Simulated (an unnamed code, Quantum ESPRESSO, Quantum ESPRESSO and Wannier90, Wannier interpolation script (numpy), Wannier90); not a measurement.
**FeGe: intrinsic Hall effects**

How large a transverse current does the Berry curvature of FeGe drive, and how does it follow the filling?

Calculated with Quantum ESPRESSO and Wannier90; PBE, plane waves, spinors with spin–orbit coupling; Wannier interpolation.

This is a report of a sequence of runs, with most program output left out.

The database entry behind the starting cell differs from later determinations by our own check (about 0.2 % short), so it need not match the best structure at ambient conditions.

## 1. Starting point

It takes space group P2_13 (No. 198, cubic). The conventional cell has a = 4.689 Å, b = 4.689 Å, c = 4.689 Å, α = 90.00°, β = 90.00°, γ = 90.00°. Fe has 7 Ge at 2.38 to 2.64 Å nearest. Nearest to Ge lie 7 Fe at 2.38 to 2.64 Å. Farther neighbours are not listed.

The cell is taken from the Crystallography Open Database. 

## 2. SCF on spinors

Without spin–orbit coupling the anomalous Hall conductivity of a collinear magnet vanishes, so the run uses two-component states. It also sets the energy scale for the windows of the Wannier step. With the coupling on, the direction of the moments lowers the symmetry and decides which components may be finite.

Starting order: parallel moments, majority spin along (0.71, 0.71, 0.00).

scf.in

```
&control
  calculation = 'scf', prefix = 'w', outdir = './tmp', pseudo_dir = './pseudo'
/
&system
  ibrav = 0, nat = 8, ntyp = 2
  ecutwfc = 68
  occupations = 'smearing', smearing = 'fd', degauss = 0.003675
  nbnd = 179
  noncolin = .true., lspinorb = .true.
  starting_magnetization(1) = 0.263, angle1(1) = 90.0000, angle2(1) = 45.0000
/
&electrons
  conv_thr = 1e-09, mixing_beta = 0.4, mixing_mode = 'plain', electron_maxstep = 100
/
CELL_PARAMETERS angstrom
 4.68900000 0.00000000 0.00000000
 0.00000000 4.68900000 0.00000000
 0.00000000 0.00000000 4.68900000
ATOMIC_SPECIES
 Fe 1.0 Fe.upf
 Ge 1.0 Ge.upf
ATOMIC_POSITIONS crystal
 Fe 0.13500000 0.13500000 0.13500000
 Fe 0.36500000 0.86500000 0.63500000
 Fe 0.63500000 0.36500000 0.86500000
 Fe 0.86500000 0.63500000 0.36500000
 Ge 0.84200000 0.84200000 0.84200000
 Ge 0.65800000 0.15800000 0.34200000
 Ge 0.34200000 0.65800000 0.15800000
 Ge 0.15800000 0.34200000 0.65800000
K_POINTS automatic
 4 4 4 0 0 0
```

The run is started by

```bash
OMP_NUM_THREADS=1 mpirun -n 8 pw.x -nk 8 -in scf.in > scf.out
```

Elapsed: 15 min, on 8 MPI ranks of Arm Neoverse V1, shared host; 2 h of CPU time.

Read from the output:

- Fermi energy: 17.72 eV
- magnetization: 3.23, 3.23, 0 μB
- absolute magnetization: 5.91 μB

Spin moment in the sphere by atom:

```csv
atom,x (μB),y (μB),z (μB),size
Fe1,0.90,0.92,0.00,1.29
Fe2,0.90,0.92,0.00,1.29
Fe3,0.92,0.90,0.02,1.29
Fe4,0.92,0.90,-0.02,1.29
Ge5,-0.05,-0.05,0.00,0.06
Ge6,-0.05,-0.05,0.00,0.06
Ge7,-0.05,-0.05,0.00,0.06
Ge8,-0.05,-0.05,0.00,0.06
```

The run ends ferromagnetic, in the typed pattern.

## 3. Reference path

A path that lies mostly off the mesh serves as the test of the interpolation.

bands.in

```
&control
  calculation = 'bands', prefix = 'w', outdir = './tmp', pseudo_dir = './pseudo', verbosity = 'low'
/
&system
  ibrav = 0, nat = 8, ntyp = 2
  ecutwfc = 68
  occupations = 'smearing', smearing = 'fd', degauss = 0.003675
  nbnd = 179
  noncolin = .true., lspinorb = .true.
  starting_magnetization(1) = 0.263, angle1(1) = 90.0000, angle2(1) = 45.0000
/
&electrons
  conv_thr = 1e-09, mixing_beta = 0.4, mixing_mode = 'plain', electron_maxstep = 100, diago_full_acc = .true.
/
CELL_PARAMETERS angstrom
 4.68900000 0.00000000 0.00000000
 0.00000000 4.68900000 0.00000000
 0.00000000 0.00000000 4.68900000
ATOMIC_SPECIES
 Fe 1.0 Fe.upf
 Ge 1.0 Ge.upf
ATOMIC_POSITIONS crystal
 Fe 0.13500000 0.13500000 0.13500000
 Fe 0.36500000 0.86500000 0.63500000
 Fe 0.63500000 0.36500000 0.86500000
 Fe 0.86500000 0.63500000 0.36500000
 Ge 0.84200000 0.84200000 0.84200000
 Ge 0.65800000 0.15800000 0.34200000
 Ge 0.34200000 0.65800000 0.15800000
 Ge 0.15800000 0.34200000 0.65800000
K_POINTS crystal_b
6
 0.00000000 0.00000000 0.00000000 10
 0.00000000 0.50000000 0.00000000 10
 0.50000000 0.50000000 0.00000000 10
 0.00000000 0.00000000 0.00000000 10
 0.50000000 0.50000000 0.50000000 10
 0.00000000 0.50000000 0.00000000 10
```

The run is started by

```bash
OMP_NUM_THREADS=1 mpirun -n 8 pw.x -nk 8 -in bands.in > bands.out
```

Wall time 7.7 min (8 MPI ranks); 61 min of CPU time.

## 4. States on the Wannier mesh

This interface needs every point of a uniform mesh, without symmetry, and many empty states for the outer window.

nscf.in

```
&control
  calculation = 'nscf', prefix = 'w', outdir = './tmp', pseudo_dir = './pseudo', verbosity = 'low'
/
&system
  ibrav = 0, nat = 8, ntyp = 2
  ecutwfc = 68
  occupations = 'smearing', smearing = 'fd', degauss = 0.003675
  nbnd = 282
  noncolin = .true., lspinorb = .true.
  starting_magnetization(1) = 0.263, angle1(1) = 90.0000, angle2(1) = 45.0000
  nosym = .true., noinv = .true.
/
&electrons
  conv_thr = 1e-09, mixing_beta = 0.4, mixing_mode = 'plain', electron_maxstep = 100, diago_full_acc = .true.
/
CELL_PARAMETERS angstrom
 4.68900000 0.00000000 0.00000000
 0.00000000 4.68900000 0.00000000
 0.00000000 0.00000000 4.68900000
ATOMIC_SPECIES
 Fe 1.0 Fe.upf
 Ge 1.0 Ge.upf
ATOMIC_POSITIONS crystal
 Fe 0.13500000 0.13500000 0.13500000
 Fe 0.36500000 0.86500000 0.63500000
 Fe 0.63500000 0.36500000 0.86500000
 Fe 0.86500000 0.63500000 0.36500000
 Ge 0.84200000 0.84200000 0.84200000
 Ge 0.65800000 0.15800000 0.34200000
 Ge 0.34200000 0.65800000 0.15800000
 Ge 0.15800000 0.34200000 0.65800000
K_POINTS crystal
27
 0.0000000000 0.0000000000 0.0000000000 0.03703704
 0.0000000000 0.0000000000 0.3333333333 0.03703704
 0.0000000000 0.0000000000 0.6666666667 0.03703704
 ... (the rest of the uniform mesh)
```

The run is started by

```bash
OMP_NUM_THREADS=1 mpirun -n 8 pw.x -nk 8 -in nscf.in > nscf.out
```

Run time: 7.4 min. Hardware: 8 MPI ranks.

## 5. The interface to Wannier90

Overlaps between neighbouring points give spreads and the position operator; the spin matrices serve the spin current.

pw2wan.in

```
&inputpp
  outdir = './tmp', prefix = 'w', seedname = 'w'
  write_mmn = .true., write_amn = .true., write_spn = .true., spn_formatted = .true.
/
```

The run is started by

```bash
OMP_NUM_THREADS=1 mpirun -n 8 pw2wannier90.x -in pw2wan.in > pw2wannier90.out
```

Wall time 50 s (8 MPI ranks); 6.6 min of CPU time.

## 6. Wannier90

The subspace is chosen for smoothness across the zone with the frozen states kept; with no localisation steps the functions are the projections of the trial orbitals on that subspace.

w.win

```
num_wann = 104
num_bands = 210
exclude_bands = 1-72
dis_win_max = 55.88
dis_froz_max = 19.72
dis_num_iter = 100
dis_conv_tol = 1e-7
dis_mix_ratio = 0.8
num_iter = 0
conv_tol = 1e-6
conv_window = 4
num_print_cycles = 50
guiding_centres = true
spinors = true
spn_formatted = true
write_u_matrices = true
begin projections
f=0.135000,0.135000,0.135000:s;p;d
f=0.365000,0.865000,0.635000:s;p;d
f=0.635000,0.365000,0.865000:s;p;d
f=0.865000,0.635000,0.365000:s;p;d
f=0.842000,0.842000,0.842000:s;p
f=0.658000,0.158000,0.342000:s;p
f=0.342000,0.658000,0.158000:s;p
f=0.158000,0.342000,0.658000:s;p
end projections
begin unit_cell_cart
ang
 4.68900000 0.00000000 0.00000000
 0.00000000 4.68900000 0.00000000
 0.00000000 0.00000000 4.68900000
end unit_cell_cart
begin atoms_frac
Fe 0.13500000 0.13500000 0.13500000
Fe 0.36500000 0.86500000 0.63500000
Fe 0.63500000 0.36500000 0.86500000
Fe 0.86500000 0.63500000 0.36500000
Ge 0.84200000 0.84200000 0.84200000
Ge 0.65800000 0.15800000 0.34200000
Ge 0.34200000 0.65800000 0.15800000
Ge 0.15800000 0.34200000 0.65800000
end atoms_frac
mp_grid = 3 3 3
begin kpoints
 0.0000000000 0.0000000000 0.0000000000
 0.0000000000 0.0000000000 0.3333333333
 0.0000000000 0.0000000000 0.6666666667
 ... (the rest of the uniform mesh)
end kpoints
```

The run is started by

```bash
OMP_NUM_THREADS=1 mpirun -n 8 wannier90.x w > wannier90.out
```

Wannier90's subspace iteration was stopped at its cap, which is common practice; the check of the interpolation is the first test of the model.

Numbers from this step:

* gauge-invariant spread: 71.64 Å²
* diagonal spread: 0.003666 Å²
* off-diagonal spread: 56.23 Å²
* total spread: 127.9 Å²

## 7. Check of the interpolation

Before any sum the model is held against the path.

w.win

```
(the same file with)
geninterp = true
```

The run is started by

```bash
OMP_NUM_THREADS=1 postw90.x w > geninterp.out
```

Wannier model against the run's bands. Electronic bands along the path, in eV, zero at the Fermi level; # counts the bands kept:

```csv
point,#37,#38,#39,#40,#41,#42,#43,#44
Γ,-0.47,-0.46,0.15,0.17,0.19,0.33,0.33,1.00
halfway,-0.60,-0.18,0.02,0.24,0.34,0.39,0.49,0.77
X,-0.61,-0.58,0.06,0.08,0.33,0.36,0.63,0.65
halfway,-0.52,-0.49,-0.19,-0.18,0.21,0.23,0.50,0.50
M,-0.49,-0.47,-0.28,-0.28,-0.01,-0.01,0.10,0.10
halfway,-0.54,-0.22,-0.13,0.03,0.25,0.31,0.35,0.68
Γ,-0.47,-0.46,0.15,0.17,0.19,0.33,0.33,1.00
halfway,-0.51,-0.26,-0.15,-0.01,0.01,0.03,0.23,0.70
R,-0.23,-0.23,-0.22,-0.22,-0.15,-0.15,-0.12,-0.12
halfway,-0.48,-0.45,-0.18,-0.17,0.11,0.12,0.26,0.28
X,-0.61,-0.58,0.06,0.08,0.33,0.36,0.63,0.65
```

The same for DFT:

```csv
point,#37,#38,#39,#40,#41,#42,#43,#44
Γ,-0.47,-0.46,0.15,0.17,0.19,0.33,0.33,1.00
X,-0.60,-0.57,0.07,0.08,0.34,0.37,0.66,0.67
M,-0.50,-0.48,-0.27,-0.27,0.02,0.02,0.10,0.10
Γ,-0.47,-0.46,0.15,0.17,0.19,0.33,0.33,1.00
R,-0.24,-0.24,-0.23,-0.23,-0.15,-0.15,-0.12,-0.12
X,-0.60,-0.57,0.07,0.08,0.34,0.37,0.66,0.67
```

This step gave:

```yaml
miss_along_the_path_near_the_fermi_energy_r_m_s: 0.0149 eV
miss_along_the_path_near_the_fermi_energy_largest: 0.1474 eV
```

## 8. Hall conductivity by postw90

postw90 sums the same curvature point by point at zero temperature, here on a coarse mesh as a check of size and sign.

w.win

```
(the same file with)
berry = true
berry_task = ahc
berry_kmesh = 12 12 12
berry_curv_adpt_kmesh = 3
berry_curv_adpt_kmesh_thresh = 100
fermi_energy_min = 16.7160
fermi_energy_max = 18.7160
fermi_energy_step = 0.1
```

The run is started by

```bash
OMP_NUM_THREADS=1 mpirun -n 8 postw90.x w > ahc.out
```

T = 0 K, mesh [12, 12, 12]. The anomalous Hall conductivity by shift of the Fermi energy, zero at the Fermi energy typed for the model:

```csv
shift of the Fermi energy (eV),yz (S/cm),zx (S/cm),xy (S/cm)
-1.000,-199,-116,1.2
-0.900,-163,-144,-0.6
-0.800,-175,-201,0.2
-0.700,-392,-433,0.6
-0.600,-402,-429,0
-0.500,-280,-343,-2.3
-0.400,-277,-219,-4.5
-0.300,-198,-193,-0.9
-0.200,-186,-174,25.3
-0.100,15.5,23.3,0.3
0.000,-71.8,-37.7,8.6
0.100,-171,-69.1,-0.2
0.200,-76.9,-31.9,-3.9
0.300,-41.1,-63,-1.4
0.400,-61.3,-67,0.5
0.500,-50.1,-49.4,0.6
0.600,-111,-74,0.6
0.700,-192,-144,-0.7
0.800,-83.1,-130,0.7
0.900,-70.4,3,1.7
1.000,-27.7,-36,3.7
```

The scan is centred on the Fermi energy typed for the model. At zero temperature and on this coarse mesh it is a rough check: at zero shift it gives (-72, -38, 9) S/cm, and the dense sum at 300 K, made further on, gives (-30, -32, 0).

## 9. Berry-phase sums

The Berry curvature peaks sharply where spin–orbit coupling splits states near the Fermi energy, so the sum is repeated on finer meshes, and a temperature smooths the occupation step.

A script takes Wannier90's subspace and gauge as they are, with no iterations of its own, and reads the exact spin matrices. Pairs of states closer than 0.02 eV are damped in the spin and orbital sums (the key broadening serves the optics alone). Meshes are rounded to multiples of the Wannier mesh, and the results are averaged over the point group, which imposes its zeros and equalities. The key l_leaves_out drops the listed p shells from the orbital operator. Vectors are given as (σ_yz, σ_zx, σ_xy). The axis is that of the majority spin, which the programs print as a positive magnetization (up less down electrons); the magnetic moment of electrons points against their spin, so papers that count along it give the other sign.

berry.in

```
seed = w
model = wannier90
reduce_mesh = true
fermi_energy = 17.71598
temperature = 300
threads = 8
electrons = 48
moments = 0.902 0.921 0.001  0.902 0.921 -0.001  0.919 0.900 0.018  0.919 0.900 -0.018  -0.046 -0.046 -0.000  -0.046 -0.046 0.000  -0.046 -0.046 -0.000  -0.046 -0.046 0.000
meshes = 9 9 9  21 21 21  33 33 33
outer_window = 4.14 55.88
frozen_window = 4.14 19.72
l_leaves_out = 2 5 8 11  # p shells of the metals
broadening = 0.05
plane = -0.0 -0.5 -0.5  0 1 0  0 0 1
plane_points = 61
node_window = 0.2
node_mesh = 10
```

The run is started by

```bash
python berry.py berry.in
```

The model follows the run's bands within 1.5 eV of the Fermi energy to 15 meV r.m.s. and 147 meV at worst, inside the 50 and 400 meV that were set as limits.

On the meshes from coarse to fine the Hall conductivity along the spin axis at 300 K reads -222, -25 and -44 S/cm. The last step changes it by about 43 %, so the sum is not converged.

T = 300 K, mesh [33, 33, 33]. The anomalous Hall conductivity by shift of the Fermi energy, zero at the neutral filling:

```csv
shift of the Fermi energy (eV),yz (S/cm),zx (S/cm)
-1.50,90.2,88.4
-1.35,-182,-172
-1.20,-0.6,-44.4
-1.05,29.6,-3.9
-0.95,-185,-121
-0.80,-152,-168
-0.65,-514,-578
-0.50,-246,-291
-0.35,-254,-340
-0.20,-207,-178
-0.05,9.5,11.7
0.00,-30.2,-31.7
0.05,-75.5,-68.3
0.20,-23.1,-27.8
0.35,-44.5,-34.1
0.50,-76,-77.4
0.65,-101,-120
0.80,-121,-145
0.95,-76.9,-66.4
1.05,-65.5,-67.5
1.20,-41.6,-41.5
1.35,-18.7,-17.7
1.50,-80.2,-77.6
```

Sign(Ω) log10(1 + |Ω|/Å²), Ω along x of the filled states over k along [0.0, 1.0, 0.0] and k along [0.0, 0.0, 1.0].

Ten even steps from '_' (-1.20) to '@' (0.91), each cell a mean:
```
==--==++********************************************++==--==
--====++********************************************++====--
++++++************************************************++++++
************************************************************
************************++********++************************
**************##********++********++************************
++++++++**########****++==++****++==****************++++++++
++++**##########**++::__==%%%%**----::**++**********++++++++
****************++==..++************++==********************
******************##==****************%%##******************
****************##@@%%****************%%%%##****************
****************##@@%%****************%%%%##****************
******************##==****************%%##******************
****************++==..++************++==********************
++++**##########**++::__==%%%%**----::**++**********++++++++
++++++++**########****++==++****++==****************++++++++
**************##********++********++************************
************************++********++************************
************************************************************
++++++************************************************++++++
--====++********************************************++====--
==--==++********************************************++==--==
```
Columns: k along [0.0, 1.0, 0.0] from -0.5 to 0.5; rows upwards: k along [0.0, 0.0, 1.0] from -0.5 to 0.5.

Touching points found near the Fermi energy:

```csv
k1,k2,k3,lower band of the model,E - EF (eV),Chern number (0: line or unresolved)
-0.4929,0.2301,-0.5,51,0.038,0
-0.4888,-0.1639,-0.5,51,0.067,0
0.2256,-0.498,0.5,51,0.041,0
-0.1637,-0.4892,-0.5,51,0.067,0
0.2377,0.0114,0.5,47,-0.14,0
0.4819,-0.4804,0.1197,51,0.082,0
0.4819,-0.4804,-0.1197,51,0.082,0
-0.4505,0.4884,-0.5,51,-0.112,0
-0.2098,0.0246,-0.5,47,-0.079,0
-0.4824,0.014,0,47,0.067,0
0.0249,-0.4822,0,47,0.066,0
-0.0911,0.3509,-0.5,49,0.135,0
0.3436,0.0151,-0.5,49,0.142,0
0.1089,0.3509,-0.5,49,0.13,0
0.2382,0.3505,-0.2744,49,0.019,0
-0.3671,0.0161,-0.5,49,0.127,0
-0.0167,-0.4937,0.4204,50,0.102,0
0.2855,0.3359,0.3287,48,-0.089,0
0.0427,-0.3853,-0.5,49,0.13,0
-0.0566,-0.1847,-0.5,47,-0.083,0
-0.4996,-0.3473,0.3489,47,-0.18,0
0.2149,0.2285,0.213,48,0.049,0
-0.1873,-0.1783,-0.1863,49,0.118,-1
0.1434,-0.2847,-0.5,49,0.167,0
-0.3749,0.2626,0.4462,50,0.019,0
0.0141,0.024,0.124,47,0.061,-1
0.4722,-0.0017,-0.4398,50,0.106,0
-0.2,0.2103,0.2207,48,0.062,-1
0.2131,0.1147,-0.1923,48,0.095,0
0.4722,-0.0017,0.4398,50,0.106,0
0.4057,0.1618,-0.31,49,0.119,0
-0.0739,0.2153,0.5,47,-0.135,0
0.1261,0.2153,0.5,47,-0.148,0
0.4772,0.3524,-0.3594,48,-0.185,0
-0.2963,0.2998,0.3548,48,-0.078,0
-0.4732,0.3798,0,49,0.115,0
0.4684,-0.073,-0.3773,49,0.125,0
-0.3912,0.4714,0,49,0.128,0
0.1983,0.2427,0.2455,49,0.062,0
-0.4195,0.4964,0,50,0.112,0
```

Lorentzian half width 0.05 eV; sound only where both levels lie in the frozen window. Interband conductivity against photon energy:

```csv
photon energy (eV),Re xx (S/cm),Re yy (S/cm),Re zz (S/cm),Re yz (S/cm),Im yz (S/cm),Re zx (S/cm),Im zx (S/cm)
0.000,1445,1484,1401,-49,0,-49,0
0.500,2850,2851,2845,-40,15,-40,16
1.000,3214,3214,3214,-92,-54,-92,-53
1.500,4952,4953,4950,-95,0,-93,0
2.000,5008,5014,5017,-63,-109,-62,-109
2.500,4768,4770,4774,14,-98,16,-99
3.000,5151,5156,5157,-11,-62,-10,-61
3.500,5859,5855,5854,8,-57,8,-57
4.000,8314,8314,8315,7,-41,7,-42
4.500,9949,9954,9951,-15,-106,-15,-106
5.000,10521,10515,10512,64,-86,65,-85
5.500,11918,11926,11922,128,23,128,20
6.000,9494,9492,9488,69,44,68,44
```

## 10. Spin Hall conductivity by postw90

postw90 gives one component by its own formula, as a check of size and sign.

w.win

```
(the same file with)
berry = true
berry_task = shc
shc_method = qiao
berry_kmesh = 12 12 12
shc_alpha = 1
shc_beta = 2
shc_gamma = 3
kubo_adpt_smr = false
kubo_smr_fixed_en_width = 0.1
fermi_energy_min = 16.7160
fermi_energy_max = 18.7160
fermi_energy_step = 0.1
```

The run is started by

```bash
OMP_NUM_THREADS=1 mpirun -n 8 postw90.x w > shc.out
```

The component asked for, z:xy, has its spin off the axis of the moments.

T = 0 K, mesh [12, 12, 12]. Table of spin Hall conductivity, z:xy by shift of the Fermi energy, zero at the Fermi energy typed for the model:

```csv
shift of the Fermi energy (eV),"spin Hall conductivity, z:xy ((hbar/e) S/cm)"
-1.000,-182
-0.900,-73.2
-0.800,-40.4
-0.700,-97
-0.600,1.3
-0.500,30.1
-0.400,13.3
-0.300,4.6
-0.200,6.1
-0.100,7.2
0.000,45.9
0.100,84.4
0.200,29.2
0.300,-4.4
0.400,-1.6
0.500,-14.3
0.600,6.1
0.700,132
0.800,90.5
0.900,71
1.000,77.1
```

The scan is centred on the Fermi energy typed for the model. At zero temperature and on this coarse mesh it is a rough check: at zero shift it gives 45.9, and the dense sum at 300 K gave 151 for this component. The two also damp close pairs of states differently (0.1 and 0.02 eV), which matters where spin–orbit splittings are that small.

## 11. What came out

```yaml
state: ferromagnetic
anomalous_hall_conductivity_at_300_k_yz_zx_xy: -30, -32, 0 S/cm
anomalous_nernst_conductivity_at_300_k: 0.65, 0.61, 0 A/(m K), in doubt
wannier_functions: 104, miss along the path 15 meV r.m.s. near the Fermi energy
```

**Reading.** At 300 K the intrinsic Hall conductivity along the spin axis is -44 S/cm (in doubt, see below). In doubt: the Hall value (not converged in the mesh; on the coarsest mesh the averaging over the point group removed a part that isn't small against it) and the Nernst value (not converged in the mesh). A shift of the Fermi energy by ±0.1 eV moves the largest component between -68.3 and 11.7 S/cm, so doping, disorder or another functional can change it much. The curvature is concentrated in small spots (up to 299 Å² on the map), which is why the sums need dense meshes. The search found 3 touching points with a Chern number within 0.2 eV of the Fermi energy; their charges sum to -3, so the list is not whole. No headline spin Hall value is taken, since the listed components don't have their spin along these moments. Only the intrinsic part is computed; wherever there are carriers, scattering adds side-jump and skew parts of either sign. The typed magnetic state was kept; it was not shown to be the lowest, and a real sample may order otherwise.

[Logs and program files are shortened in this print: banners, set-up blocks, solver, clock and traceback lines can be left out without a mark of their own.]

[Logs are printed without paths, hosts, clocks, repeated set-up lines and the standing remarks that a program may print on its own settings, such as how far it seeks lower states.]

[Hosts, paths, dates, database ids (printed as entryN), source tags and the programs' standing remarks are cut or masked in the printed files.]

[Where a cell is said to come from a database of computed structures, the database is the Materials Project.]

[Lattice constants of own cells that a recipe calls measured were typed without a cited source.]

[This study's Quantum ESPRESSO runs used version 7.5.]
